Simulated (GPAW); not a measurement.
## How SiC (Moissanite) absorbs and reflects light

Aim: the dielectric function of SiC (Moissanite), and the optical constants that follow from it.

Calculated with GPAW 26.7.0; DFT, PBE, plane-wave PAW (GPAW data sets), scalar-relativistic, RPA, optical limit.

### 1. The starting structure

It takes space group P6_3mc (No. 186, hexagonal). Conventional cell: a = 3.013 Å, b = 3.013 Å, c = 4.945 Å, α = 90.00°, β = 90.00°, γ = 120.00°. Si has 4 C at 1.83 to 1.90 Å nearest. Nearest to C lie 4 Si at 1.83 to 1.90 Å. Farther neighbours are not listed.

As a file:

```
Si C
1.0
     3.01321    0.00000    0.00000
    -1.50660    2.60951    0.00000
     0.00000    0.00000    4.94495
Si C
2 2
Direct
  0.66667 0.33333 0.50000
  0.33333 0.66667 0.00000
  0.66667 0.33333 0.88500
  0.33333 0.66667 0.38500
```

### 2. Ground state

The self-consistent density comes first; it also tells whether there is a gap, which decides the occupations and the need for a Drude term.

This step: DFT, PBE, plane-wave PAW (GPAW data sets), scalar-relativistic, ground state (GPAW 26.7.0).

gs.py

```python
from ase import Atoms
from ase.dft.bandgap import bandgap
from gpaw import GPAW, PW, FermiDirac

atoms = Atoms(['Si', 'Si', 'C', 'C'],
              cell=[[3.013206870400, 0.000000000000, 0.000000000000],
                    [-1.506603435200, 2.609513696600, 0.000000000000],
                    [0.000000000000, 0.000000000000, 4.944950676800]],
              scaled_positions=[[0.666666666700, 0.333333333300, 0.500000000000],
                                [0.333333333300, 0.666666666700, 0.000000000000],
                                [0.666666666700, 0.333333333300, 0.885000000000],
                                [0.333333333300, 0.666666666700, 0.385000000000]],
              pbc=[True, True, True])
atoms.calc = GPAW(mode=PW(550), xc='PBE', kpts={'size': (9, 9, 5), 'gamma': True},
                  occupations=FermiDirac(0.05), maxiter=150, txt='gs.txt')
print('energy (eV)', atoms.get_potential_energy())
print('Fermi level (eV)', atoms.calc.get_fermi_level())
print('valence electrons', atoms.calc.get_number_of_electrons())
print('gap (eV)', bandgap(atoms.calc, output=None)[0])
print('direct gap (eV)', bandgap(atoms.calc, direct=True, output=None)[0])
atoms.calc.write('gs.gpw')
```

Started as:

```bash
$ OMP_NUM_THREADS=1 python gs.py
```

Numbers of over 12 decimals in the logs are rounded to 6 here.

The program printed:

```text
__  _  _
 | _ |_)|_||  |
 |__||  | ||/\| - 26.7.0

Versions:
  Python: 3.12.14
  ASE:    3.29.0
  Numpy:  2.5.5
  Scipy:  1.18.1
  Libxc:  7.0.0

Input parameters:
  mode=PW(ecut=550.0),
  kpts=MonkhorstPack(size=(9, 9, 5), gamma=True),
  maxiter=150,
  occupations=Occupations(name='fermi-dirac', width=0.05, fixmagmom=False),
  xc=XC(name='PBE')

Diagonalizing LCAO Hamiltonian
Converting LCAO to pw mode

           C

           Si
        C

        Si

Atoms  # Å, Bohr magnetons
|   | symbol |         x |        y |        z |    initial magnetic moments |
| 0 |     Si |  1.506603 | 0.869838 | 2.472475 | ( 0.0000,  0.0000,  0.0000) |
| 1 |     Si | -0.000000 | 1.739676 | 0.000000 | ( 0.0000,  0.0000,  0.0000) |
| 2 |      C |  1.506603 | 0.869838 | 4.376281 | ( 0.0000,  0.0000,  0.0000) |
| 3 |      C | -0.000000 | 1.739676 | 1.903806 | ( 0.0000,  0.0000,  0.0000) |

Unit cell  # Å
| periodic |         x |        y |        z |  lengths |     angles |
|      yes |  3.013207 | 0.000000 | 0.000000 | 3.013207 |  90.000000 |
|      yes | -1.506603 | 2.609514 | 0.000000 | 3.013207 |  90.000000 |
|      yes |  0.000000 | 0.000000 | 4.944951 | 4.944951 | 120.000000 |

Number of symmetries: 6
Symmetry operations  # r_c * U_cc + t_c -> r_c
|   | kind |            matrix            |
| 0 |  σ   |  1, 1, 0,  0,-1, 0,  0, 0, 1 |
| 1 |  E   |  1, 0, 0,  0, 1, 0,  0, 0, 1 |
| 2 |  C3  |  0, 1, 0, -1,-1, 0,  0, 0, 1 |
| 3 |  σ   |  0,-1, 0, -1, 0, 0,  0, 0, 1 |
| 4 |  σ   | -1, 0, 0,  1, 1, 0,  0, 0, 1 |
| 5 |  C3  | -1,-1, 0,  1, 0, 0,  0, 0, 1 |

BZ-sampling:
  Number of BZ points: 405
  Number of IBZ points: 50

  Monkhorst-Pack size: [9, 9, 5]
  Monkhorst-Pack shift: [0, 0, 0]

K-points  # in reciprocal-cell coordinates
|     |                                coordinates |     weight |
|   0 | (  0.00000000,   0.00000000,   0.00000000) | 0.00246914 |
|   1 | (  0.00000000,   0.00000000,   0.20000000) | 0.00493827 |
|   2 | (  0.00000000,   0.00000000,   0.40000000) | 0.00493827 |
|   3 | (  0.11111111,   0.00000000,  -0.40000000) | 0.01481481 |
|   4 | (  0.11111111,   0.00000000,  -0.20000000) | 0.01481481 |
|   5 | (  0.11111111,   0.00000000,   0.00000000) | 0.01481481 |
|   6 | (  0.11111111,   0.00000000,   0.20000000) | 0.01481481 |
|   7 | (  0.11111111,   0.00000000,   0.40000000) | 0.01481481 |
|   8 | (  0.22222222,  -0.11111111,   0.00000000) | 0.01481481 |
|   9 | (  0.22222222,  -0.11111111,   0.20000000) | 0.02962963 |
| ... |                                            |            |
|  49 | (  0.44444444,   0.44444444,   0.40000000) | 0.02962963 |

Plane wave coefficients: 1164
Cutoff: 550.0 eV

Spin-components: 1 (collinear spins)
Bands:           14
Projectors:      20
Spin-degeneracy: 2
Datatype:        complex128

Parallelization:
  kpt:    1
  domain: 1
  band:   1

Density:
  Valence electrons: 16.0
  Components: 1
  Grid points: [18 18 27]
  Charge: 0.0  # |e|

Potential:
  Grid points: [18 18 27]

species:
  Si:
    name:    Silicon
    id:
    Z:       14.0
    valence: 4
    core:    10
    charge:  0.0  # [|e|]
    compensation charges:
      type: gauss
      rc: 0.33  # [Å]
      lmax: 2
    cutoffs:
      filter: 1.86  # [Å]
      core: 2.06  # [Å]
    projectors
    | kind |    occ | energy [eV] | rcut [Å] |
    |   3s |  2.000 |     -10.812 |    1.058 |
    |   3p |  2.000 |      -4.081 |    1.058 |
    |    s |        |      16.399 |    1.058 |
    |    p |        |      23.130 |    1.058 |
    |    d |        |       0.000 |    1.058 |

    Using partial waves for Si as LCAO basis

  C:
    name:    Carbon
    id:
    Z:       6.0
    valence: 4
    core:    2
    charge:  0.0  # [|e|]
    compensation charges:
      type: gauss
      rc: 0.20  # [Å]
      lmax: 2
    cutoffs:
      filter: 1.14  # [Å]
      core: 1.14  # [Å]
    projectors
    | kind |    occ | energy [eV] | rcut [Å] |
    |   2s |  2.000 |     -13.751 |    0.635 |
    |   2p |  2.000 |      -5.284 |    0.635 |
    |    s |        |      13.461 |    0.635 |
    |    p |        |      21.927 |    0.635 |
    |    d |        |       0.000 |    0.635 |

    Using partial waves for C as LCAO basis

Reference energy: -17827.944731  # eV

eigensolver:
  PPCG
  Converge bands: occupied
  niter=2

density mixing:
  MSR1-Mixer
  Pratt-step length: 0.05
  Maximum mixing coefficient: 0.75
  Old densities: 10
  SVD Regularization: 0.005
  Good broyden scale: 1.0
  Trust region scale: 1.0
  Backstep threshold: 4.0
  History deletion threshold: 6.0
  Fourier metric: weight=20.0, sigma=0.015

occupation numbers:
  Fermi-Dirac:
    width: 0.0500  # eV

poisson solver:
  ecut: 4400.0  # eV

xc functional:
  name: PBE with 2 nearest neighbor stencil

convergence criteria:
- Maximum [total energy] change in last 3 cyles: 0.0005 eV / valence electron
- Maximum integral of absolute [dens]ity change: 0.0001 electrons / valence electron
- Maximum integral of absolute [eigenst]ate change: 4e-08 eV^2 / valence electron
maximum number of iterations: 150

SCF iterations
|iter     |      energy | eigst |  dens |
|iter:   1||  -33.250686 | -0.13 |       |
|iter:   2||  -32.452138 | -2.05 | -0.55 |
|iter:   3||  -29.668254 | -0.60 | -0.60 |
|iter:   4||  -29.681966 | -2.65 | -1.32 |
|iter:   5||  -29.689523 | -3.32 | -1.69 |
|iter:   6||  -29.689701c| -5.21 | -2.65 |
|iter:   7||  -29.689709c| -6.56 | -3.31 |
|iter:   8||  -29.689709c| -8.07c| -4.15c|

Converged in 8 steps
SCF loop duration: 14.120 s (1.765 s/step)
Energy contributions relative to reference atoms: (reference = -17827.944731)

Energy contributions:
  Kinetic:          46.159287
  Coulomb:         -37.717210
  Zero:             -0.055543
  External:          0.000000
  Xc:              -38.076242
  Entropy:          -0.000000
  Spinorbit:         0.000000
  ----------------------------
  Free energy:     -29.689709
  Extrapolated:    -29.689709

dipole moment: (0.000011, -0.000009, -8.661096)  # |e|*Ang

Fermi level: 10.500
Eigenvalues  # (at kpt = [0.000, 0.000, 0.000])
| band index |      eig [eV] | occ [0-2] |
|          0 |        -6.961 |     2.000 |
|          1 |        -3.213 |     2.000 |
|          2 |         0.196 |     2.000 |
|          3 |         7.688 |     2.000 |
|          4 |         7.688 |     2.000 |
|          5 |         9.005 |     2.000 |
|          6 |         9.005 |     2.000 |
|          7 |         9.278 |     2.000 |
|          8 |        14.455 |     0.000 |
|          9 |        15.968 |     0.000 |
|         10 |        16.142 |     0.000 |
|         11 |        16.142 |     0.000 |
|         12 |        17.409 |     0.000 |
|         13 |        18.413 |     0.000 |

Gap: 2.197 eV
Transition (v -> c):
  (s=0, k=0, n=7, [0.00, 0.00, 0.00]) -> (s=0, k=26, n=8, [0.33, 0.33, 0.00])
Direct/indirect transitions are different
Direct gap: 4.237 eV
Transition at: (s=0, k=39, n=7, [0.44, 0.00, 0.00])

--- standard output ---
energy (eV) -29.689709
Fermi level (eV) 10.500299
valence electrons 16.0
gap (eV) 2.197014
direct gap (eV) 4.237090
```

Run time: 16 s. Hardware: 1 thread of Arm Neoverse V1, shared host; peak memory 0.15 GiB.

Numbers from this step:

- energy: -29.69 eV
- Fermi energy: 10.50 eV
- gap on the k-mesh: 2.197 eV
- direct gap on the mesh: 4.237 eV
- electrons: 16

There is a gap, 2.20 eV on this mesh (points off the mesh can give less), so no carriers' term is needed.

### 3. Bands for the response

At the fixed density, many empty bands are solved on the mesh of the response, since the spectrum sums over them.

This step: DFT, PBE, plane-wave PAW (GPAW data sets), scalar-relativistic, bands at fixed density (GPAW 26.7.0).

nscf.py

```python
from ase.dft.bandgap import bandgap
from gpaw import GPAW, FermiDirac

calc = GPAW('gs.gpw').fixed_density(kpts={'size': (12, 12, 6), 'gamma': True}, nbands=38, convergence={'bands': 32},
                                    occupations=FermiDirac(0.001), txt='nscf.txt')
print('gap (eV)', bandgap(calc, output=None)[0])
print('direct gap (eV)', bandgap(calc, direct=True, output=None)[0])
print('top band over the Fermi level (eV)', min(calc.get_eigenvalues(kpt=k)[31] for k in range(len(calc.get_ibz_k_points()))) - calc.get_fermi_level())
calc.write('full.gpw', mode='all')
```

Started as:

```bash
$ OMP_NUM_THREADS=1 python nscf.py
```

The program printed:

```text
Diagonalizing LCAO Hamiltonian
Converting LCAO to pw mode
convergence criteria:
- Maximum integral of absolute [eigenst]ate change: 4e-08 eV^2 / valence electron
maximum number of iterations: 150

SCF iterations
|iter     |      energy | eigst |  dens |
|iter:   1||             | +3.24 |       |
|iter:   2||             | +1.61 |       |
|iter:   3||             | +0.37 |       |
|iter:   4||             | -0.53 |       |
|iter:   5||             | -1.55 |       |
|iter:   6||             | -2.54 |       |
|iter:   7||             | -3.42 |       |
|iter:   8||             | -3.61 |       |
|iter:   9||             | -4.35 |       |
|iter:  10||             | -4.96 |       |
|iter:  11||             | -5.54 |       |
|iter:  12||             | -6.20 |       |
|iter:  13||             | -6.83 |       |
|iter:  14||             | -7.54c|       |
SCF steps: 14
  __  _  _
 | _ |_)|_||  |
 |__||  | ||/\| - 26.7.0

Versions:
  Python: 3.12.14
  ASE:    3.29.0
  Numpy:  2.5.5
  Scipy:  1.18.1
  Libxc:  7.0.0

Input parameters:
  mode=PW(ecut=550.0),
  convergence={'bands': 32},
  gpts=array([18, 18, 27]),
  kpts=MonkhorstPack(size=(12, 12, 6), gamma=True),
  maxiter=150,
  nbands=38,
  occupations=Occupations(name='fermi-dirac', width=0.001, fixmagmom=False),
  parallel={},
  xc=XC(name='PBE')

--- standard output ---
gap (eV) 2.197014
direct gap (eV) 4.197115
top band over the Fermi level (eV) 28.451001
```

Wall time 1.9 min (1 thread); peak memory 0.24 GiB.

Read-outs, printed or worked out from the files:

| Item | Value |
| --- | --- |
| direct gap on the mesh | 4.197 eV |

(Part 1 of 2 ends here.)

[Machine, clock and banner lines and Python warnings are left out of the logs.]

[Logs are printed without paths, hosts, clocks, repeated set-up lines and the standing remarks that a program may print on its own settings, such as how far it seeks lower states.]

[Hosts, paths, dates, database ids (printed as entryN), source tags and the programs' standing remarks are cut or masked in the printed files.]
